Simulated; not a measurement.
# Angle-resolved view of bilayer ScCl3, part 3 of 4

How far below the vacuum do the levels of bilayer ScCl3 lie, and where along the normal do they sit?

DFT, PBEsol, plane-wave PAW, default files, scalar-relativistic (the session's first sound run).

So far, ionisation potential, upper face (eV): step 3 (relaxing the atoms) 8.14.

## Step 4: Layer-resolved bands, DOS and potential (continued)

Shapes are the site's partial DOS without matrix elements, which overweights lines from ligand s bands. Intensity against emission energy less the core level's binding energy, zero at the valence-band maximum; read off at these points; values in % of the unpolarised maximum:

| emission energy less the core level's binding energy (eV) | Cl K-beta | Cl K-beta, E along x | Cl K-beta, E along y | Cl K-beta, E along z | Cl L2,3 | Sc L-alpha |
| --- | --- | --- | --- | --- | --- | --- |
| -28.0 | 0.113 | 0.115 | 0.115 | 0.110 | 0.181 | 0.0422 |
| -27.0 | 0.270 | 0.274 | 0.274 | 0.261 | 0.419 | 0.0967 |
| -26.0 | 0.288 | 0.294 | 0.294 | 0.275 | 0.466 | 0.107 |
| -25.0 | 0.198 | 0.202 | 0.202 | 0.190 | 0.386 | 0.0857 |
| -24.0 | 0.143 | 0.145 | 0.145 | 0.139 | 0.378 | 0.0799 |
| -23.0 | 0.123 | 0.124 | 0.124 | 0.120 | 0.424 | 0.0856 |
| -22.0 | 0.118 | 0.119 | 0.119 | 0.117 | 0.505 | 0.0979 |
| -21.0 | 0.121 | 0.122 | 0.122 | 0.120 | 0.627 | 0.117 |
| -20.0 | 0.129 | 0.129 | 0.129 | 0.129 | 0.808 | 0.144 |
| -19.0 | 0.141 | 0.141 | 0.141 | 0.141 | 1.09 | 0.186 |
| -18.0 | 0.157 | 0.156 | 0.156 | 0.157 | 1.55 | 0.252 |
| -17.0 | 0.177 | 0.176 | 0.176 | 0.179 | 2.39 | 0.369 |
| -16.0 | 0.205 | 0.203 | 0.203 | 0.210 | 4.16 | 0.606 |
| -15.0 | 0.249 | 0.242 | 0.242 | 0.261 | 9.06 | 1.22 |
| -14.0 | 0.333 | 0.314 | 0.314 | 0.371 | 30.5 | 3.66 |
| -13.0 | 0.459 | 0.421 | 0.421 | 0.537 | 95.5 | 11.8 |
| -12.0 | 0.456 | 0.434 | 0.434 | 0.500 | 50.5 | 7.04 |
| -11.0 | 0.474 | 0.469 | 0.469 | 0.484 | 12.7 | 1.96 |
| -10.0 | 0.566 | 0.568 | 0.568 | 0.564 | 5.21 | 0.914 |
| -9.0 | 0.719 | 0.724 | 0.724 | 0.709 | 2.82 | 0.616 |
| -8.0 | 0.958 | 0.968 | 0.968 | 0.939 | 1.77 | 0.538 |
| -7.0 | 1.35 | 1.37 | 1.37 | 1.32 | 1.22 | 0.583 |
| -6.0 | 2.07 | 2.11 | 2.11 | 2.01 | 0.894 | 0.770 |
| -5.0 | 3.65 | 3.73 | 3.73 | 3.50 | 0.696 | 1.27 |
| -4.0 | 8.75 | 9.05 | 9.05 | 8.15 | 0.611 | 3.14 |
| -3.0 | 36.1 | 37.2 | 37.2 | 33.7 | 1.55 | 23.4 |
| -2.0 | 84.7 | 87.7 | 87.7 | 78.6 | 2.27 | 96.3 |
| -1.0 | 94.4 | 91.5 | 91.5 | 100 | 1.66 | 59.4 |
| -0.6 | 99.8 | 96.4 | 96.4 | 106 | 1.35 | 43.6 |
| 0.0 | 71.7 | 69.7 | 69.7 | 75.9 | 0.651 | 18.6 |
| 1.0 | 13.3 | 12.9 | 12.9 | 14.1 | 0.245 | 2.07 |

Window up to 7.0 eV. Shell moments, by row:

| element | shell | occupied states an atom | centre of occupied part (eV) | rms width of occupied part (eV) | centre up to the window's top (eV) | rms width up to the window's top (eV) |
| --- | --- | --- | --- | --- | --- | --- |
| Cl | 3s | 1.883 | -12.65 | 1.837 | -12.14 | 3.524 |
| Cl | 3p | 5.397 | -1.363 | 1.714 | -0.8447 | 2.425 |
| Sc | 4s | 0.4516 | -8.209 | 5.567 | -7.135 | 6.451 |
| Sc | 3p | 5.92 | -26.42 | 0.09025 | -26.42 | 0.09025 |
| Sc | 4p* | 0.1889 | -3.228 | 4.14 | 2.208 | 4.778 |
| Sc | 3d | 1.592 | -3.054 | 3.795 | 3.553 | 3.392 |

Shapes are the site's partial DOS without matrix elements, which overweights lines from ligand s bands. Emission peaks, by row:

| line | energy (eV) | height (%) |
| --- | --- | --- |
| Cl K-beta | -0.6176 | 100 |
| Cl K-beta, E along x | -1.718 | 90.84 |
| Cl K-beta, E along x | -0.6176 | 96.61 |
| Cl K-beta, E along y | -1.718 | 90.84 |
| Cl K-beta, E along y | -0.6176 | 96.61 |
| Cl K-beta, E along z | -0.6676 | 106.8 |
| Cl L2,3 | -12.82 | 100 |
| Sc L-alpha | -12.77 | 12.63 |
| Sc L-alpha | -1.818 | 100 |

Recipe: projected DOS times atomic cross section and asymmetry factor (unpolarised light, 90° from the beam), occupied states only, Fermi edge at 300 K, a Lorentzian width of 0.2 eV growing by 0.08 eV per eV of binding energy, and a resolution of 0.3 eV. Each atom is damped by exp[−depth/(λ cos θ)], θ = 30° from the normal, λ from the universal curve. Curves are cut 10 eV under the photon energy, above any shell that the free atom's threshold puts out of reach, or at the lower edge of the window: 11.2 eV at 21.2 eV, 28.1 eV at 150 eV, 28.1 eV at 1486.7 eV, 28.1 eV at 5950 eV and 28.1 eV at 9251.7 eV. A star in tables and legends marks shells that hold the states left over by the projection (0.4 % of the filled ones), a stand-in for orbitals that the files don't project on. Matrix elements of the solid and inelastic losses aren't modelled, nor non-dipole terms, which matter above 3 keV.

How the area divides among the shells (%):

| shell | 21.2 eV | 150 eV | 1486.7 eV | 5950 eV | 9251.7 eV |
| --- | --- | --- | --- | --- | --- |
| Cl 3s | 0.0 | 16.5 | 37.3 | 66.2 | 74.3 |
| Cl 3p | 93.3 | 50.2 | 28.5 | 13.0 | 9.3 |
| Sc 3p | 0.0 | 27.0 | 33.2 | 19.7 | 15.2 |
| Sc 3d | 6.7 | 6.0 | 0.4 | 0.1 | 0.0 |

Regions along c: top from 14.1 to 20.2 Å, middle from 9.8 to 14.0 Å.

States with weight above 0.08 nearest the zero at K of the zone, within the window kept, -2.9 to 6.0 eV (levels that the program groups as degenerate share a row):

| E (eV) | weight, total | weight, top | weight, middle |
| --- | --- | --- | --- |
| -0.81 | 1.00 | 0.27 | 0.45 |
| -0.65 | 2.00 | 0.62 | 0.73 |
| -0.58 | 1.00 | 0.32 | 0.34 |
| -0.49 | 2.00 | 0.57 | 0.83 |
| -0.49 | 1.00 | 0.32 | 0.35 |
| -0.45 | 1.00 | 0.23 | 0.53 |
| -0.32 | 2.00 | 0.53 | 0.91 |
| -0.23 | 1.00 | 0.28 | 0.42 |
| -0.16 | 2.00 | 0.58 | 0.81 |
| -0.14 | 1.00 | 0.30 | 0.39 |

States with weight above 0.08 nearest the zero at Γ of the zone, within the window kept, -2.9 to 6.0 eV (levels that the program groups as degenerate share a row):

| E (eV) | weight, total | weight, top | weight, middle |
| --- | --- | --- | --- |
| -1.03 | 2.00 | 0.61 | 0.75 |
| -1.00 | 2.00 | 0.67 | 0.62 |
| -0.73 | 1.00 | 0.34 | 0.30 |
| -0.56 | 1.00 | 0.31 | 0.37 |
| -0.47 | 1.00 | 0.25 | 0.48 |
| -0.27 | 2.00 | 0.64 | 0.69 |
| -0.21 | 2.00 | 0.39 | 1.18 |
| -0.08 | 1.00 | 0.27 | 0.43 |
| -0.08 | 2.00 | 0.69 | 0.59 |
| -0.04 | 2.00 | 0.50 | 0.97 |

The largest force component on a free atom is 0.050 eV/Å, a little over the usual target of 0.03 eV/Å.

## Step 5: With r²SCAN

This step: DFT, r2SCAN, plane-wave PAW, default files, scalar-relativistic.

The run is repeated with r²SCAN on the same cell, to see how much the levels hang on the functional.

input.yaml reads:

```yaml
crystal:
  lattice:
    - [6.3840000001, 0.0, 0.0]
    - [-3.1920000001, 5.5287061779, 0.0]
    - [0.0, 0.0, 23.8425866667]
  atoms:
    - { symbol: Cl, position: [0.6967982701, 0.6668401971, 0.6794445057] }
    - { symbol: Cl, position: [-0.029958073, 0.3032017299, 0.6794445057] }
    - { symbol: Cl, position: [0.3331598029, 1.029958073, 0.6794445057] }
    - { symbol: Sc, position: [0.0, 0.0, 0.620466905] }
    - { symbol: Sc, position: [0.6666666667, 0.3333333333, 0.6205451024] }
    - { symbol: Cl, position: [-0.0285418908, 0.6662866365, 0.5619560241] }
    - { symbol: Cl, position: [0.6948285273, 1.0285418908, 0.5619560241] }
    - { symbol: Cl, position: [0.3337133635, 0.3051714727, 0.5619560241] }
    - { symbol: Cl, position: [1.0285418908, 0.3337133635, 0.4380439759] }
    - { symbol: Cl, position: [0.3051714727, -0.0285418908, 0.4380439759] }
    - { symbol: Cl, position: [0.6662866365, 0.6948285273, 0.4380439759] }
    - { symbol: Sc, position: [0.3333333333, 0.6666666667, 0.3794548976] }
    - { symbol: Sc, position: [0.0, 0.0, 0.379533095] }
    - { symbol: Cl, position: [0.3032017299, 0.3331598029, 0.3205554943] }
    - { symbol: Cl, position: [1.029958073, 0.6967982701, 0.3205554943] }
    - { symbol: Cl, position: [0.6668401971, -0.029958073, 0.3205554943] }
kpoints:
  mp_grid: { grid: [6, 6, 1] }
scf:
  occupations: { method: fermi_dirac, width: 0.02 }
  n_extra_bands: 22
hamiltonian:
  xc: r2scan
  pseudopotentials: { kind: paw }
output:
  forces: true
  write_potential: true
  volumetric_format: []
  eigenstates:
    kpoints:
      - [0.33333333, 0.33333333, 0.0]
      - [0.3125, 0.3125, 0.0]
      - [0.29166667, 0.29166667, 0.0]
      - [0.27083333, 0.27083333, 0.0]
      - [0.25, 0.25, 0.0]
      - [0.22916667, 0.22916667, 0.0]
      # [... 30 more points ...]
      - [0.375, 0.25, 0.0]
      - [0.35416667, 0.29166667, 0.0]
    e_range: [-8.0, 6.0]
    unfold:
      supercell_matrix: [[1, 0, 0], [0, 1, 0], [0, 0, 1]]
      layers:
        axis: 3
        edges: [0.152788, 0.408788, 0.411805, 0.588195, 0.591249, 0.84721]
```

On the command line:

```console
$ dft run input.yaml --threads 8 --pin off --max-ram 20480MiB --backend cpu --events-out ev --progress --plain --runs-dir out
```

Numbers of over 12 decimals in the logs are rounded to 6 here.

The program printed:

```text
[...]
Crystal: 16 atoms, lattice volume = 841.530 Å³
Basis set: ecut = 500 eV, 21417 PW (Γ), exchange–correlation on 192×192×720 points (64 copies of the dense FFT grid, shifted against one another)
Bands: 86, of which v1, the nominal top of the filled ones, is band 64 counted from 1 (63 counted from 0)
Symmetry: 6 space group operations
[...]
k-points: 8 of 36
[...]
SCF iter   1: F=—  HF=-21603.522259 eV  |F-HF|=—  |Δ(HF+E_count)|=         —  Δρ=5.15e-3  dr2=3.09e-1  dr2_τ=9.65e-2  ethr=1.77e-3  ⟨swp⟩=6.5  Hψ=2804  notcnv=0  defer=6
[...]
SCF iter   8: F=-21603.623131 eV  HF=-21603.623131 eV  |F-HF|=4.78e-9  |Δ(HF+E_count)|=   1.51e-7  Δρ=6.88e-7  dr2=8.24e-9  dr2_τ=5.92e-10  ethr=7.81e-11  ⟨swp⟩=19.8  Hψ=5304  notcnv=0
SCF 1 converged in 8 iterations: F = -21603.623131 eV  dr2 = 8.24e-9
[...]
SCF converged after 8 iterations
Free energy (F): -21603.623131 eV
[...]
Internal energy: -21603.623131 eV  (E = F + TS)
E sigma→0 (E₀):  -21603.623131 eV
Fermi energy:    -1.477136 eV
[...]
--- Forces (eV/Å), atoms counted from 1 ---
  atom   1  Cl    -0.10929869    -0.00011437     0.18505889
  atom   2  Cl     0.05455030     0.09471263     0.18505889
  atom   3  Cl     0.05474839    -0.09459826     0.18505889
  atom   4  Sc     0.00000000    -0.00000000     0.04858996
  atom   5  Sc     0.00000000     0.00000000     0.05249594
  atom   6  Cl     0.11844552    -0.00300436    -0.12638149
  atom   7  Cl    -0.06182461    -0.10107465    -0.12638149
  atom   8  Cl    -0.05662091     0.10407901    -0.12638149
  atom   9  Cl    -0.11844552     0.00300436     0.12638149
  atom  10  Cl     0.06182461     0.10107465     0.12638149
  atom  11  Cl     0.05662091    -0.10407901     0.12638149
  atom  12  Sc     0.00000000    -0.00000000    -0.05249594
  atom  13  Sc     0.00000000     0.00000000    -0.04858996
  atom  14  Cl     0.10929869     0.00011437    -0.18505889
  atom  15  Cl    -0.05455030    -0.09471263    -0.18505889
  atom  16  Cl    -0.05474839     0.09459826    -0.18505889
  max |Σ_I F_I| component: 4.86e-17 eV/Å
--- Band table (eV; the first three rows and the last of 8) ---
  k-point 0: bands = [... 60 lower, -3.7459, -3.7435, -3.7123, -3.7123, 1.0346, 1.0346, 1.0465, 1.0465, ... 18 higher]
  k-point 1: bands = [... 60 lower, -3.8553, -3.7941, -3.7470, -3.6604, 0.9110, 0.9153, 0.9594, 1.0084, ... 18 higher]
  k-point 2: bands = [... 60 lower, -3.8334, -3.7749, -3.7493, -3.6828, 0.7926, 0.7980, 0.8193, 0.8483, ... 18 higher]
  k-point 7: bands = [... 60 lower, -3.8868, -3.8205, -3.8205, -3.7897, 0.7061, 0.7296, 0.7296, 0.7525, ... 18 higher]
```

Run time: 36 s. Hardware: 8 threads of AMD EPYC 7B13 (Zen 3), shared host; peak memory 5.7 GiB.

Numbers from this step:

```
free energy                                                         : -21603.6231 eV
Fermi energy                                                        : -1.477 eV
gap on the k-mesh                                                   : 4.366 eV
ionisation potential, upper face                                    : 8.520 eV
upper vacuum level less the lowest empty level (Kohn–Sham affinity) : 4.154 eV
ionisation potential, lower face                                    : 8.520 eV
```

A(k,E), total over k along the path and E. Zero: valence-band maximum.

Values in eV⁻¹, 12 rows by 16 columns, each cell a mean:
```
 6.6  6.6  6.5  6.5  6.4  6.4  6.3  6.4  6.4  6.5  6.5  6.6  6.6  6.6  6.6  6.6
 7.2  7.3  7.5  7.9  8.4  8.7  8.9  8.8  8.6  8.2  7.7  7.5  7.4  7.3  7.3  7.2
 3.8  3.7  3.5  3.2  2.7  2.4  2.2  2.3  2.5  2.9  3.3  3.6  3.6  3.7  3.7  3.8
 0.4  0.4  0.4  0.4  0.4  0.3  0.3  0.3  0.3  0.4  0.4  0.4  0.4  0.4  0.4  0.4
 0.3  0.3  0.3  0.3  0.3  0.3  0.3  0.3  0.3  0.3  0.3  0.3  0.3  0.3  0.3  0.3
 0.6  0.6  0.6  0.6  0.6  0.7  0.7  0.7  0.6  0.6  0.6  0.6  0.6  0.6  0.6  0.6
 8.0  8.1  8.1  8.0  8.4  8.7  8.7  8.7  8.6  8.0  7.5  7.6  7.7  7.7  7.9  8.0
 9.8 10.1 10.5 10.2  9.3  8.8  8.8  8.8  9.0  9.8 10.7 11.2 11.4 10.9 10.2  9.8
12.6 12.1 11.5 11.8 12.3 12.5 12.5 12.5 12.4 12.3 11.9 11.4 11.2 11.7 12.3 12.6
 3.1  3.2  3.4  3.4  3.4  3.4  3.4  3.4  3.4  3.4  3.4  3.2  3.2  3.2  3.2  3.1
 0.3  0.4  0.4  0.4  0.4  0.4  0.4  0.4  0.4  0.4  0.4  0.4  0.4  0.4  0.4  0.3
 0.2  0.2  0.2  0.2  0.2  0.2  0.2  0.2  0.2  0.2  0.2  0.2  0.2  0.2  0.2  0.2
```
Columns: k along the path (Å⁻¹) from 0 to 1.55; rows upwards: E (eV) from -5.52 to 6.53.

Peaks of A(k,E) at the labelled points: for each region the eleven nearest the zero at most, each over 6 % of that point's highest, and the highest may be left out; weight and spread sum the levels within three half widths or 0.3 eV, so near peaks share levels. Peaks of the spectral function, the first 40 of 74 rows:

| point | weight on | E (eV) | A (1/eV) | weight near the peak | rms spread of levels (eV) |
| --- | --- | --- | --- | --- | --- |
| K | total | -2.4 | 13.39 | 10 | 0.186 |
| K | total | -2.08 | 12.7 | 15 | 0.28 |
| K | total | -1.76 | 15.06 | 11 | 0.173 |
| K | total | -0.5 | 16.77 | 16 | 0.239 |
| K | total | 4.4 | 10.05 | 8 | 0.2 |
| K | total | 4.78 | 9.823 | 12 | 0.308 |
| K | total | 5.12 | 10.44 | 8 | 0.185 |
| K | total | 6.34 | 14.36 | 8 | 0.072 |
| K | top | -2.44 | 3.427 | 2.847 | 0.2 |
| K | top | -2.06 | 4.352 | 4.528 | 0.258 |
| K | top | -1.8 | 4.692 | 3.66 | 0.172 |
| K | top | -0.5 | 4.812 | 4.575 | 0.239 |
| K | top | 4.4 | 4.126 | 3.406 | 0.202 |
| K | top | 4.8 | 4.334 | 5.174 | 0.305 |
| K | top | 5.12 | 4.604 | 3.552 | 0.184 |
| K | top | 6.34 | 6.068 | 3.378 | 0.072 |
| K | middle | -2.4 | 6.342 | 4.154 | 0.156 |
| K | middle | -1.72 | 5.694 | 3.536 | 0.163 |
| K | middle | -0.48 | 6.946 | 6.623 | 0.239 |
| K | middle | 4.4 | 1.62 | 1.061 | 0.177 |
| K | middle | 4.72 | 1.105 | 1.464 | 0.315 |
| K | middle | 5.12 | 1.072 | 0.783 | 0.198 |
| K | middle | 6.34 | 2.003 | 1.124 | 0.073 |
| Γ | total | -2.78 | 7.44 | 3 | 0.044 |
| Γ | total | -2.06 | 15.94 | 15 | 0.223 |
| Γ | total | -1.74 | 14.69 | 10 | 0.156 |
| Γ | total | -1.04 | 13.55 | 7 | 0.129 |
| Γ | total | -0.12 | 16.18 | 11 | 0.159 |
| Γ | total | 4.72 | 19.46 | 12 | 0.11 |
| Γ | total | 6.38 | 15.76 | 8 | 0.048 |
| Γ | top | -2.78 | 2.063 | 0.819 | 0.043 |
| Γ | top | -2.04 | 5.25 | 4.512 | 0.213 |
| Γ | top | -1.74 | 4.51 | 3.4 | 0.158 |
| Γ | top | -1.04 | 4.129 | 2.139 | 0.13 |
| Γ | top | -0.12 | 4.531 | 3.065 | 0.163 |
| Γ | top | 4.72 | 8.317 | 5.189 | 0.111 |
| Γ | top | 6.38 | 6.691 | 3.398 | 0.048 |
| Γ | middle | -2.78 | 3.195 | 1.314 | 0.045 |
| Γ | middle | -2.22 | 6.796 | 3.859 | 0.131 |
| Γ | middle | -1.74 | 5.465 | 3.088 | 0.141 |

The planar mean, electrostatic potential oscillates, so the rows of the table below give means over windows of 1 Å about each position, cut where the curve ends. Its maxima inside the range that stand out by 2 % of the span (Å: eV): 8.5: 0.117, 9.7: 0.0744, 11.9: 8.03, 14.2: 0.0744, 15.4: 0.117. Its minima: 7.7: -2.78, 9.0: -2.61, 10.3: -2.87, 13.5: -2.87, 14.8: -2.61, 16.2: -2.78.

From the valence-band maximum. Planar mean, electrostatic potential against z; means over each step:

z (Å), planar mean, electrostatic potential (eV) and a bar from the least value:
```
        0       8.52 ##############################
        1       8.52 ##############################
        2       8.52 ##############################
        3       8.52 ##############################
        4       8.52 ##############################
        5       8.51 ##############################
        6       8.31 #############################
        7       3.48 ###############
        8      -1.53 #
        9      -1.61 
       10      -1.45 #
       11       2.57 #############
       12       7.67 ############################
       13       1.05 ########
       14      -1.18 ##
       15      -1.44 #
       16      -1.74 
       17       4.93 ####################
       18       8.40 ##############################
       19       8.52 ##############################
       20       8.52 ##############################
       21       8.52 ##############################
       22       8.52 ##############################
       23       8.52 ##############################
```

Levels are drawn here with a half width of 0.15 eV, so heights of A(k,E) don't compare between steps with other widths.

Side by side:

| quantity | this run | base run | difference |
| --- | --- | --- | --- |
| ionisation potential, upper face (eV) | 8.5202 | 8.1132 | 0.407 |
| upper vacuum level less the lowest empty level (Kohn–Sham affinity) (eV) | 4.1537 | 4.2476 | -0.0939 |
| gap on the k-mesh (eV) | 4.3665 | 3.8656 | 0.501 |

The two runs differ clearly in the gap on the k-mesh: 4.37 eV against 3.87 eV.

(Continued in part 4 of 4.)

[Logs are printed without paths, hosts, clocks, repeated set-up lines and the standing remarks that a program may print on its own settings, such as how far it seeks lower states.]

[Hosts, paths, dates, database ids (printed as entryN), source tags and the programs' standing remarks are cut or masked in the printed files.]

[Maps of the electrostatic potential energy from the program leave out the sawtooth potential of an applied field or a dipole correction, so their vacuum need not be flat; work functions include it.]
